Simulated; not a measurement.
# Which way do the moments of LaCo2P2 point?

Wanted: the anisotropy energy of LaCo2P2 on more than one mesh.

Main program and level: unnamed code; LDA; plane-wave spin-polarised DFT, collinear, default PAW files, self-consistent single point.

In doubt: warnings of the run leave room for a lower electronic state (in some of the runs), so energies may not be the lowest and differences between runs may mislead.

## Step 1: The structure

It takes space group I4/mmm (No. 139, tetragonal). Conventional cell: a = 3.800 Å, b = 3.800 Å, c = 11.014 Å, α = 90.00°, β = 90.00°, γ = 90.00°. Nearest to La lie 8 P at 3.15 Å and 8 Co at 3.35 Å. Co has 4 P at 2.20 Å and 4 Co at 2.69 Å and 4 La at 3.35 Å nearest. Nearest to P lie 4 Co at 2.20 Å and 4 La at 3.15 Å. Farther neighbours are not listed.

## Step 2: Self-consistent state

The anisotropy is taken about the ferromagnetic state from the start «ferro ++», the lowest with moments of 4 typed orders that finished; other orders were not tried. Wavevectors q are in fractions of the reciprocal vectors of the smallest cell of the crystal, not of the conventional one.

Contents of input.yaml:

```yaml
crystal:
  lattice:
    - [-1.9001893235, 1.9001893235, 5.5070500327]
    - [1.9001893235, -1.9001893235, 5.5070500327]
    - [1.9001893235, 1.9001893235, -5.5070500327]
  atoms:
    - { symbol: La, position: [0.0, 0.0, 0.0] }
    - { symbol: Co, position: [0.75, 0.25, 0.5], spin: 2.0 }
    - { symbol: Co, position: [0.25, 0.75, 0.5], spin: 2.0 }
    - { symbol: P, position: [0.35034909, 0.35034909, 0.0] }
    - { symbol: P, position: [0.64965091, 0.64965091, 0.0] }
magnetization:
  spin_polarized: true
kpoints:
  mp_grid: { grid: [14, 14, 14] }
hamiltonian:
  xc: lda
scf:
  occupations: { method: fermi_dirac, width: 0.1 }
  lower_state_search: "off"
checkpoint:
  write: ground.run
  compress: false
  write_wavefunctions: false
  write_every: 100000
```

Launch:

```bash
$ dft run input.yaml --threads 4 --pin off --max-ram 8192MiB --backend cpu --events-out ev --progress --plain --runs-dir out
```

Numbers of over 12 decimals in the logs are rounded to 6 here.

Log:

```text
basis.fft_grid_basis auto: the FFT boxes are laid along the combinations [[1, 0, 1], [0, 1, 1], [0, 0, 1]] of the cell's own vectors, 3.800, 3.800 and 6.128 Å long. The dense box has 27×27×45 points. Along the cell's own vectors, as sized, it would have 45×45×45, 2.78 times as many. Of the 16 symmetry operations that the crystal satisfies within crystal.symmetry.tolerance (time reversal apart; of a slab, those that k [...]
Engine: dft, aarch64-unknown-linux-gnu
Pseudopotentials: kind: paw
Pseudopotential: La, paw, valence charge 11, recommended cutoff 420 eV (normal), La.paw
Pseudopotential: Co, paw, valence charge 17, recommended cutoff 420 eV (normal), Co.paw
Pseudopotential: P, paw, valence charge 5, recommended cutoff 420 eV (normal), P.paw
Functional definition: SPW92
  exchange = slater_x
  correlation = pw_c
Crystal: 5 atoms, lattice volume = 79.538 Å³
Basis set: ecut = 420 eV, 1567 PW (Γ), FFT grids on a1+a3, a2+a3, a3
Bands: 36, of which v1, the nominal top of the filled ones, is band 28 counted from 1 (27 counted from 0)
Symmetry: 16 space group operations
Space group: I4/mmm (ITA 139), of the structure as read, at distance tolerance 4.3e-5 Å
Magnetic group: BNS 139.531 (UNI 1191), of the structure as read, at distance tolerance 4.3e-5 Å
k-points: 244 of 2744
Non-local potential: La, projectors of the file, l = 0: 3, l = 1: 2, l = 2: 2, l = 3: 3
Non-local potential: Co, projectors of the file, l = 0: 3, l = 1: 2, l = 2: 3, l = 3: 1
Non-local potential: P, projectors of the file, l = 0: 2, l = 1: 2, l = 2: 2
PAW form: soft (Blöchl's): semilocal exchange-correlation on the pseudo side does not see the compensation charge
PAW frozen core: La, regenerated for the run's functional, and the local potential with it (the file was generated under x = pbe(κ = 0.804, μ = 0.219515), c = pbe(β = 0.066725))
PAW frozen core: Co, regenerated for the run's functional, and the local potential with it (the file was generated under x = pbe(κ = 0.804, μ = 0.219515), c = pbe(β = 0.066725))
PAW frozen core: P, regenerated for the run's functional, and the local potential with it (the file was generated under x = pbe(κ = 0.804, μ = 0.219515), c = pbe(β = 0.066725))
PAW one-centre angular grid: La, 590 points (default); XC on 64 Gauss nodes
PAW one-centre angular grid: Co, 590 points (default); XC on 64 Gauss nodes
PAW one-centre angular grid: P, 110 points (default); XC on 64 Gauss nodes
Initial density: superposition of atomic densities (chi_scale 0.1, normalization cell, long waves kept (reshape's long-wave potential 0.01 eV rms))
Starting moments: Σ|m| = 4 μB on 2 of 5 sites
Initial wavefunctions: pseudopotential atomic-orbital guess
Functional: x = slater, c = lda
SCF iter   1: F=—  HF=-17660.624933 eV  |F-HF|=—  |Δ(HF+E_count)|=         —  Δρ=1.43e-1 (↑1.43e-1 ↓7.28e-2)  dr2=3.30e1  dr2_m=1.12e0  M=2.463 μB ∫|m|=2.902 μB  β_m=0.30  ethr=3.10e-3  ⟨swp⟩=5.4  Hψ=68768  notcnv=0
preconditioner: auto → Kerker (q_TF=auto, 2.566 Å⁻¹)  [metal: Δε(μ)=0.001 eV  Ē_g=7.145 eV  σ=0.100 eV  W_gap=0.00  n_scr=24 (ndim 8)  ℏωp=25.3 eV  f_vac=0.000  D(μ)=7.20/eV (n_scr^D=86)]
spin=Collinear: Kerker preconditioning applied to the charge; magnetization (m = ρ↑ − ρ↓) channel mixes plain (no charge-response kernel on spin).
SCF iter   2: F=—  HF=-17659.947890 eV  |F-HF|=—  |Δ(HF+E_count)|=   6.77e-1  Δρ=1.33e-1 (↑2.19e-2 ↓1.33e-1)  dr2=1.25e1  dr2_m=2.83e0  M=1.681 μB ∫|m|=1.809 μB  β_m=0.30  ethr=3.10e-3  ⟨swp⟩=3.9  Hψ=47701  notcnv=0  defer=2
SCF iter   3: F=—  HF=-17658.911904 eV  |F-HF|=—  |Δ(HF+E_count)|=    1.04e0  Δρ=4.38e-2 (↑3.84e-2 ↓4.38e-2)  dr2=2.25e-1  dr2_m=1.17e0  M=1.682 μB ∫|m|=1.899 μB  β_m=0.30  ethr=3.10e-3  ⟨swp⟩=3.3  Hψ=36741  notcnv=0  defer=320
SCF iter   4: F=—  HF=-17658.981264 eV  |F-HF|=—  |Δ(HF+E_count)|=   6.94e-2  Δρ=3.52e-2 (↑3.32e-2 ↓3.52e-2)  dr2=1.13e-1  dr2_m=8.19e-1  M=1.554 μB ∫|m|=1.759 μB  β_m=0.30  ethr=4.09e-4  ⟨swp⟩=2.6  Hψ=28831  notcnv=0  defer=26
SCF iter   5: F=—  HF=-17659.063282 eV  |F-HF|=—  |Δ(HF+E_count)|=   8.20e-2  Δρ=3.23e-2 (↑2.34e-2 ↓3.23e-2)  dr2=6.83e-2  dr2_m=5.61e-1  M=1.472 μB ∫|m|=1.648 μB  β_m=0.30  ethr=2.06e-4  ⟨swp⟩=2.8  Hψ=36640  notcnv=0  defer=23
SCF iter   6: F=—  HF=-17659.080923 eV  |F-HF|=—  |Δ(HF+E_count)|=   1.76e-2  Δρ=2.59e-2 (↑2.08e-2 ↓2.59e-2)  dr2=2.41e-2  dr2_m=3.95e-1  M=1.381 μB ∫|m|=1.548 μB  β_m=0.30  ethr=1.24e-4  ⟨swp⟩=2.1  Hψ=25396  notcnv=0  defer=19
SCF iter   7: F=—  HF=-17659.101618 eV  |F-HF|=—  |Δ(HF+E_count)|=   2.07e-2  Δρ=2.29e-2 (↑2.29e-2 ↓1.62e-2)  dr2=3.10e-2  dr2_m=2.77e-1  M=1.303 μB ∫|m|=1.469 μB  β_m=0.30  ethr=4.38e-5  ⟨swp⟩=2.1  Hψ=29084  notcnv=0  defer=13
SCF iter   8: F=—  HF=-17659.120217 eV  |F-HF|=—  |Δ(HF+E_count)|=   1.86e-2  Δρ=1.89e-2 (↑1.89e-2 ↓1.42e-2)  dr2=1.55e-2  dr2_m=1.99e-1  M=1.241 μB ∫|m|=1.394 μB  β_m=0.30  ethr=4.38e-5  ⟨swp⟩=1.5  Hψ=20914  notcnv=0  defer=11
Mixer restart at iter 8: flushing history
spin-set hold released at iteration 8 (site moments contracting): the magnetisation degrees of freedom join the quasi-Newton model from the next iteration; the mixer history was flushed
SCF iter   9: F=—  HF=-17659.131989 eV  |F-HF|=—  |Δ(HF+E_count)|=   1.18e-2  Δρ=1.41e-2 (↑1.41e-2 ↓1.39e-2)  dr2=4.10e-4  dr2_m=1.43e-1  M=1.191 μB ∫|m|=1.330 μB  β_m=0.54  ethr=2.82e-5  ⟨swp⟩=1.5  Hψ=20867  notcnv=0  defer=5
SCF iter  10: F=—  HF=-17659.201925 eV  |F-HF|=—  |Δ(HF+E_count)|=   6.99e-2  Δρ=2.15e-2 (↑2.15e-2 ↓8.23e-3)  dr2=5.45e-1  dr2_m=3.32e-2  M=0.979 μB ∫|m|=1.093 μB  β_m=0.65  ethr=7.46e-7  ⟨swp⟩=3.6  Hψ=53027  notcnv=0
SCF iter  11: F=—  HF=-17659.166105 eV  |F-HF|=—  |Δ(HF+E_count)|=   3.58e-2  Δρ=6.02e-3 (↑2.77e-3 ↓6.02e-3)  dr2=4.67e-2  dr2_m=2.55e-3  M=0.856 μB ∫|m|=0.920 μB  β_m=0.82  ethr=7.46e-7  ⟨swp⟩=3.7  Hψ=54432  notcnv=0
SCF iter  12: F=—  HF=-17659.165924 eV  |F-HF|=—  |Δ(HF+E_count)|=   1.81e-4  Δρ=3.76e-3 (↑2.08e-3 ↓3.76e-3)  dr2=2.16e-2  dr2_m=6.82e-4  M=0.807 μB ∫|m|=0.862 μB  β_m=0.91  ethr=7.46e-7  ⟨swp⟩=2.0  Hψ=32456  notcnv=0
SCF iter  13: F=—  HF=-17659.164708 eV  |F-HF|=—  |Δ(HF+E_count)|=   1.22e-3  Δρ=8.78e-4 (↑8.78e-4 ↓3.77e-4)  dr2=8.73e-4  dr2_m=8.85e-5  M=0.763 μB ∫|m|=0.814 μB  β_m=0.96  ethr=7.46e-7  ⟨swp⟩=2.7  Hψ=33747  notcnv=0
SCF iter  14: F=—  HF=-17659.164758 eV  |F-HF|=—  |Δ(HF+E_count)|=   4.93e-5  Δρ=6.83e-4 (↑6.83e-4 ↓3.40e-4)  dr2=6.64e-4  dr2_m=2.40e-5  M=0.748 μB ∫|m|=0.797 μB  β_m=0.86  ethr=7.46e-7  ⟨swp⟩=1.7  Hψ=18990  notcnv=0
SCF iter  15: F=—  HF=-17659.164718 eV  |F-HF|=—  |Δ(HF+E_count)|=   4.02e-5  Δρ=1.57e-4 (↑4.96e-5 ↓1.57e-4)  dr2=7.44e-6  dr2_m=7.48e-6  M=0.737 μB ∫|m|=0.786 μB  β_m=0.93  ethr=7.46e-7  ⟨swp⟩=2.0  Hψ=22526  notcnv=0
SCF iter  16: F=—  HF=-17659.164726 eV  |F-HF|=—  |Δ(HF+E_count)|=   8.41e-6  Δρ=7.28e-5 (↑1.81e-5 ↓7.28e-5)  dr2=2.26e-6  dr2_m=1.42e-6  M=0.732 μB ∫|m|=0.780 μB  β_m=0.96  ethr=1.35e-8  ⟨swp⟩=2.0  Hψ=29881  notcnv=0
iter 17 did not close the SCF: its close was put off for a magnetic moment that had not settled (scf_convergence_deferred on its scf_iter line)
SCF iter  17: F=-17659.164727 eV  HF=-17659.164727 eV  |F-HF|=4.67e-8  |Δ(HF+E_count)|=   8.28e-7  Δρ=9.33e-6 (↑2.94e-6 ↓9.33e-6)  dr2=5.71e-8  dr2_m=2.37e-8  M=0.728 μB ∫|m|=0.775 μB  β_m=0.98  ethr=1.82e-10  ⟨swp⟩=2.7  Hψ=54658  notcnv=0
SCF iter  18: F=-17659.164727 eV  HF=-17659.164727 eV  |F-HF|=7.26e-9  |Δ(HF+E_count)|=   1.38e-8  Δρ=2.29e-6 (↑2.29e-6 ↓9.25e-7)  dr2=8.26e-9  dr2_m=4.48e-10  M=0.727 μB ∫|m|=0.775 μB  ethr=1.04e-10  ⟨swp⟩=1.4  Hψ=44559  notcnv=0
SCF 1 converged in 18 iterations: F = -17659.164727 eV  dr2 = 8.26e-9
[...]
SCF converged after 18 iterations
Magnetization: 0.7273 μB (27.8636 up, 27.1364 down)
Absolute magnetization: 0.7758 μB (∫|ρ↑−ρ↓|, with the PAW one-centre terms)
Spin contamination: 0.0260 ħ² per cell (⟨S²⟩ above its minimum at these occupations)
Per-site moments (μB) at R_I (Å): [(0.0097995, 1.300405), (0.341427, 0.906779), (0.341427, 0.906779), (0.00521101, 0.906779), (0.00521101, 0.906779)]
Free energy (F): -17659.164727 eV
Harris-Foulkes:  -17659.164727 eV  (|F-HF|=7.26e-9)
Internal energy: -17659.020988 eV  (E = F + TS)
E sigma→0 (E₀):  -17659.092857 eV
Entropy (-TS):   -0.143739 eV (-28.748 meV/atom)
Fermi energy:    14.096789 eV
--- Per-component energies (eV) ---
  E_band       = -582.335173
  E_kinetic    = 1254.212925
  E_local      = -9162.315664  (includes V_loc(G=0)·N_el)
  E_nonlocal   = 1092.210792
  E_hartree    = 3994.281044
  E_xc         = -581.161790
  E_vxc        = -685.265974  (∫ρ·V_xc dr)
  E_paw        = -9233.303387  (= ΣΔE_a)
  E_vpaw       = -1069.728925  (= ΣTr[D̂ρ^β])
  E_aug_tail   = 0.000094  (compensation charges beyond the density's cutoff)
  E_ewald      = -5024.338922
  E_core_change = 1.393921  (= ΣΔE_core)
  E_smearing   = -0.143739  (= −TS)
  E_closure    = -0.000000  (closes the sum)
  Σ components = -17659.164727   (vs F -17659.164727, Δ=0.00e0)
```

Wall time 39 s (4 threads of Arm Neoverse V1, shared host); peak memory 1.1 GiB; 2.5 min of CPU time.

Site moment by atom:

```tsv
atom	site moment (μB)
La1	0.010
Co2	0.341
Co3	0.341
P4	0.005
P5	0.005
```

## Step 3: Anisotropy on a 16×16×16 mesh

Without spin–orbit coupling the computed energy does not depend on the moments' direction. This run adds it in second variation and turns the moments along several directions.

input.yaml, the sections that differ from step 2:

```yaml
crystal:
  lattice:
    - [-1.9001893235, 1.9001893235, 5.5070500327]
    - [1.9001893235, -1.9001893235, 5.5070500327]
    - [1.9001893235, 1.9001893235, -5.5070500327]
  atoms:
    - { symbol: La, position: [0.0, 0.0, 0.0] }
    - { symbol: Co, position: [0.75, 0.25, 0.5], spin: 0.3 }
    - { symbol: Co, position: [0.25, 0.75, 0.5], spin: 0.3 }
    - { symbol: P, position: [0.35034909, 0.35034909, 0.0] }
    - { symbol: P, position: [0.64965091, 0.64965091, 0.0] }
output:
  eigenstates:
    nscf_kmesh: { grid: [16, 16, 16] }
    top_band: c56
    magnetocrystalline_anisotropy: {}
checkpoint:
  read: ground.run
# magnetization, kpoints, hamiltonian, scf: as in step 2
```

Log:

```text
Warning: checkpoint.read: spin seed differs: saved …, current …; the loaded state replaces the seed-built initial guess (but the starting_ns of a DFT+U solve that opens without the state's occupation matrices), so the run may converge into the producing seed's basin, or, where the symmetry group that follows from this deck's starting moments and starting_ns does not hold the saved magnetisation, lose that magnetisation at its first build. Where atoms have moved since the state was saved, this difference can also decide whether moments are moved with them. A self-consistent run of this deck without the state starts from its starting moments and, under a DFT+U term, its starting_ns
[...]
Crystal: 5 atoms, lattice volume = 79.538 Å³
Basis set: ecut = 420 eV, 1567 PW (Γ), FFT grids on a1+a3, a2+a3, a3
Bands: 34, of which v1, the nominal top of the filled ones, is band 28 counted from 1 (27 counted from 0)
Symmetry: 16 space group operations
[...]
k-points: 244 of 2744
[...]
Stability of the state it starts from, as read at its close in the collinear treatment: not read negative (Ritz values of 1 − χ₀K, real part plus size of imaginary part, from 0.30 to 0.32, by its mixing steps under the symmetry group of the SCF that read it); its run was given moments
Starting moments: Σ|m| = 0.6 μB on 2 of 5 sites; this step starts from the density that it was given
[...]
iter 1 solved again at ethr=4.92e-7 eV; its pass at ethr=3.10e-3 eV (dr2=2.70e-4 eV) is discarded
SCF iter   1: F=—  HF=-17659.164729 eV  |F-HF|=—  |Δ(HF+E_count)|=         —  Δρ=3.31e-6 (↑3.31e-6 ↓2.15e-6)  dr2=2.00e-8  dr2_m=3.55e-10  M=0.727 μB ∫|m|=0.775 μB  β_m=0.30  ethr=4.92e-7  ⟨swp⟩=3.9  Hψ=122771  notcnv=0
eigensolver tolerance schedule: the retry pair's looser diagonalisation over-reported the residual by 13540.20 of it (diagonalisation noise at an unbounded share of the residual, at the tolerance the schedule requests for it); recorded, not acted on — ethr = c·dr2/N_el stays at c = 1.0e-1
[...]
SCF iter   2: F=—  HF=-17659.164727 eV  |F-HF|=—  |Δ(HF+E_count)|=   1.85e-6  Δρ=3.93e-6 (↑2.36e-6 ↓3.93e-6)  dr2=2.32e-8  dr2_m=5.10e-10  M=0.727 μB ∫|m|=0.775 μB  β_m=0.30  ethr=3.63e-11  ⟨swp⟩=9.6  Hψ=74168  notcnv=0
SCF iter   3: F=-17659.164727 eV  HF=-17659.164727 eV  |F-HF|=6.51e-10  |Δ(HF+E_count)|=   1.82e-9  Δρ=1.22e-6 (↑5.01e-7 ↓1.22e-6)  dr2=1.01e-9  dr2_m=3.98e-10  M=0.727 μB ∫|m|=0.775 μB  ethr=3.63e-11  ⟨swp⟩=1.0  Hψ=39282  notcnv=0
SCF 1 converged in 3 iterations: F = -17659.164727 eV  dr2 = 1.01e-9
[...]
NSCF: frozen V_eff on 349 k-points
Magnetocrystalline anisotropy: 0 of 349 k-points coupled
Magnetocrystalline anisotropy: 64 of 349 k-points coupled
[...]
Magnetocrystalline anisotropy: 349 of 349 k-points coupled
SCF converged after 3 iterations
Magnetization: 0.7273 μB (27.8636 up, 27.1364 down)
Absolute magnetization: 0.7758 μB (∫|ρ↑−ρ↓|, with the PAW one-centre terms)
[...]
Per-site moments (μB) at R_I (Å): [(0.00979934, 1.300405), (0.341430, 0.906779), (0.341430, 0.906779), (0.00521123, 0.906779), (0.00521123, 0.906779)]
Free energy (F): -17659.164727 eV
[...]
Internal energy: -17659.020989 eV  (E = F + TS)
E sigma→0 (E₀):  -17659.092858 eV
Entropy (-TS):   -0.143738 eV (-28.748 meV/atom)
Fermi energy:    14.096806 eV
[...]
--- Band table (eV; the first three rows and the last of 488) ---
  k-point 0 ↑: bands = [... 24 lower, 12.9986, 12.9986, 13.3539, 13.4872, 15.5535, 15.5535, 15.9390, 16.0623, ... 2 higher]
  k-point 1 ↑: bands = [... 24 lower, 12.8955, 12.9257, 13.4258, 13.5802, 15.2246, 15.6166, 16.0255, 16.0992, ... 2 higher]
  k-point 2 ↑: bands = [... 24 lower, 12.7086, 12.7419, 13.6060, 13.7062, 14.6076, 15.7738, 16.1514, 16.1979, ... 2 higher]
  k-point 243 ↓: bands = [... 24 lower, 13.5275, 13.5275, 14.0391, 14.2631, 14.5648, 15.7256, 16.1405, 16.1405, ... 2 higher]
```

Elapsed: 97 s, on 4 threads; peak memory 2.3 GiB; 6.3 min of CPU time.

Numbers from this step:

```
free energy               : -17659.1647 eV
magnetization             : 0.7273 μB
symmetry operations       : 16
final state               : ferromagnetic
kernel scale              : 1.017
Goldstone residual        : 0.02165
uniaxial constants K1, K2 : -0.04846, 1.57e-5 meV
K1, K2 by tetrahedra      : -0.06721, 0.001781 meV
```

Force theorem, second variation; meV a cell from the first direction. Anisotropy, by row:

```tsv
x	y	z	energy (meV)	energy tetrahedra (meV)	beyond first order (meV)	spread (meV)	spread tetrahedra (meV)	on atom La1 (meV)	on atom Co2 (meV)	on atom Co3 (meV)	on atom P4 (meV)	on atom P5 (meV)
0	0	1	0	0	1.26e-5	0	0	0	0	0	0	0
-0.7071	0.7071	0	-0.04844	-0.06625	6.61e-6	0.01637	0.1416	-0.02349	-0.01327	-0.01327	0.002151	0.002151
-1	0	0	-0.04844	-0.0646	6.32e-6	0.01963	0.1496	-0.02349	-0.01326	-0.01326	0.002151	0.002151
-0.5	0.5	0.7071	-0.02423	-0.03336	1.48e-5	0.008215	0.07754	-0.01175	-0.006634	-0.006634	0.001076	0.001076
```

Energies count from the first direction. The columns «spread» are the scatter between sub-meshes. A cell here is the cell of the run, with 5 atoms. «Beyond first order» is the run's estimate of what its approximation leaves out. The last columns give the parts found on single atoms, which need not add up to the whole.

The directions spread over 0.0484 meV a cell, the easiest of those tried, (-0.71, 0.71, 0.00), lying 90° from the conventional c axis. The largest of the run's measures of uncertainty (scatter between sub-meshes where computed, gap between the sums, terms beyond first order) is 0.150 meV.

## Step 4: Anisotropy on a 22×22×22 mesh

Differences of this size are sensitive to the sampling, so the pass is repeated on another mesh.

Changes to input.yaml since step 3:

```diff
@@ -22,3 +22,3 @@
   eigenstates:
-    nscf_kmesh: { grid: [16, 16, 16] }
+    nscf_kmesh: { grid: [22, 22, 22] }
     top_band: c56
```

Log:

```text
[...]
Crystal: 5 atoms, lattice volume = 79.538 Å³
Basis set: ecut = 420 eV, 1567 PW (Γ), FFT grids on a1+a3, a2+a3, a3
Bands: 34, of which v1, the nominal top of the filled ones, is band 28 counted from 1 (27 counted from 0)
Symmetry: 16 space group operations
[...]
k-points: 244 of 2744
[...]
SCF iter   3: F=-17659.164727 eV  HF=-17659.164727 eV  |F-HF|=6.51e-10  |Δ(HF+E_count)|=   1.82e-9  Δρ=1.22e-6 (↑5.01e-7 ↓1.22e-6)  dr2=1.01e-9  dr2_m=3.98e-10  M=0.727 μB ∫|m|=0.775 μB  ethr=3.63e-11  ⟨swp⟩=1.0  Hψ=39282  notcnv=0
SCF 1 converged in 3 iterations: F = -17659.164727 eV  dr2 = 1.01e-9
[...]
Magnetocrystalline anisotropy: 0 of 834 k-points coupled
Magnetocrystalline anisotropy: 64 of 834 k-points coupled
[...]
Magnetocrystalline anisotropy: 834 of 834 k-points coupled
SCF converged after 3 iterations
Magnetization: 0.7273 μB (27.8636 up, 27.1364 down)
Absolute magnetization: 0.7758 μB (∫|ρ↑−ρ↓|, with the PAW one-centre terms)
[...]
Per-site moments (μB) at R_I (Å): [(0.00979934, 1.300405), (0.341430, 0.906779), (0.341430, 0.906779), (0.00521123, 0.906779), (0.00521123, 0.906779)]
Free energy (F): -17659.164727 eV
[...]
Internal energy: -17659.020989 eV  (E = F + TS)
E sigma→0 (E₀):  -17659.092858 eV
Entropy (-TS):   -0.143738 eV (-28.748 meV/atom)
Fermi energy:    14.096806 eV
[...]
--- Band table (eV; the first three rows and the last of 488) ---
  k-point 0 ↑: bands = [... 24 lower, 12.9986, 12.9986, 13.3539, 13.4872, 15.5535, 15.5535, 15.9390, 16.0623, ... 2 higher]
  k-point 1 ↑: bands = [... 24 lower, 12.8955, 12.9257, 13.4258, 13.5802, 15.2246, 15.6166, 16.0255, 16.0992, ... 2 higher]
  k-point 2 ↑: bands = [... 24 lower, 12.7086, 12.7419, 13.6060, 13.7062, 14.6076, 15.7738, 16.1514, 16.1979, ... 2 higher]
  k-point 243 ↓: bands = [... 24 lower, 13.5275, 13.5275, 14.0391, 14.2631, 14.5648, 15.7256, 16.1405, 16.1405, ... 2 higher]
```

Wall time 3.4 min (4 threads); peak memory 4.9 GiB.

This step gave:

* free energy: -17659.1647 eV
* magnetization: 0.7273 μB
* symmetry operations: 16
* final state: ferromagnetic
* kernel scale: 1.017
* Goldstone residual: 0.02171
* uniaxial constants K1, K2: -0.04824, 1.50e-5 meV
* K1, K2 by tetrahedra: -0.05767, 6.59e-4 meV

Force theorem, second variation; meV a cell from the first direction. Anisotropy, by row:

```tsv
x	y	z	energy (meV)	energy tetrahedra (meV)	beyond first order (meV)	spread (meV)	spread tetrahedra (meV)	on atom La1 (meV)	on atom Co2 (meV)	on atom Co3 (meV)	on atom P4 (meV)	on atom P5 (meV)
0	0	1	0	0	1.25e-5	0	0	0	0	0	0	0
-0.7071	0.7071	0	-0.04822	-0.05731	6.62e-6	0.003672	0.06841	-0.02355	-0.01315	-0.01315	0.002165	0.002165
-1	0	0	-0.04822	-0.0567	6.32e-6	0.0044	0.06691	-0.02355	-0.01314	-0.01314	0.002164	0.002164
-0.5	0.5	0.7071	-0.02412	-0.02874	1.48e-5	0.001834	0.03237	-0.01178	-0.006575	-0.006575	0.001082	0.001082
```

The directions spread over 0.0482 meV a cell, the easiest of those tried, (-0.71, 0.71, 0.00), lying 90° from the conventional c axis. The largest of the run's measures of uncertainty (scatter between sub-meshes where computed, gap between the sums, terms beyond first order) is 0.0684 meV.

## Step 5: The meshes together

```tsv
mesh	range of energies (meV a cell)	easiest, from c (°)	time
16×16×16	0.0484	90	97 s
22×22×22	0.0482	90	3.4 min
```

## Step 6: What came out

| Quantity | Value |
| --- | --- |
| easiest direction tried | (-0.71, 0.71, 0.00) or (-1.00, 0.00, 0.00) |
| angle of the lowest from c | 90° |
| spread of the directions' energies | 0.0482 meV a cell |

On the finest mesh the easiest of the directions tried lies 90° from the c axis, and turning to the hardest one tried costs 0.0482 meV a cell of 5 atoms; the run's largest measure of uncertainty is 0.0684 meV. Between the last two meshes the direction of the smeared sum stays and the size goes from 0.0484 to 0.0482 meV.

To bear in mind: The anisotropy comes from the force theorem. The anisotropy from dipole–dipole forces, which matters for large moments, is not included. The cell is a computed entry of a database, at its computed volume; whether it is the phase that this substance takes at low temperature was not checked, so the results belong to this structure alone. The program's own search for lower states was off in the run that this rests on.

[Logs and program files are shortened in this print: banners, set-up blocks, solver, clock and traceback lines can be left out without a mark of their own.]

[Logs are printed without paths, hosts, clocks, repeated set-up lines and the standing remarks that a program may print on its own settings, such as how far it seeks lower states.]

[Hosts, paths, dates, database ids (printed as entryN), source tags and the programs' standing remarks are cut or masked in the printed files.]

[Where a cell is said to come from a database of computed structures, the database is the Materials Project.]
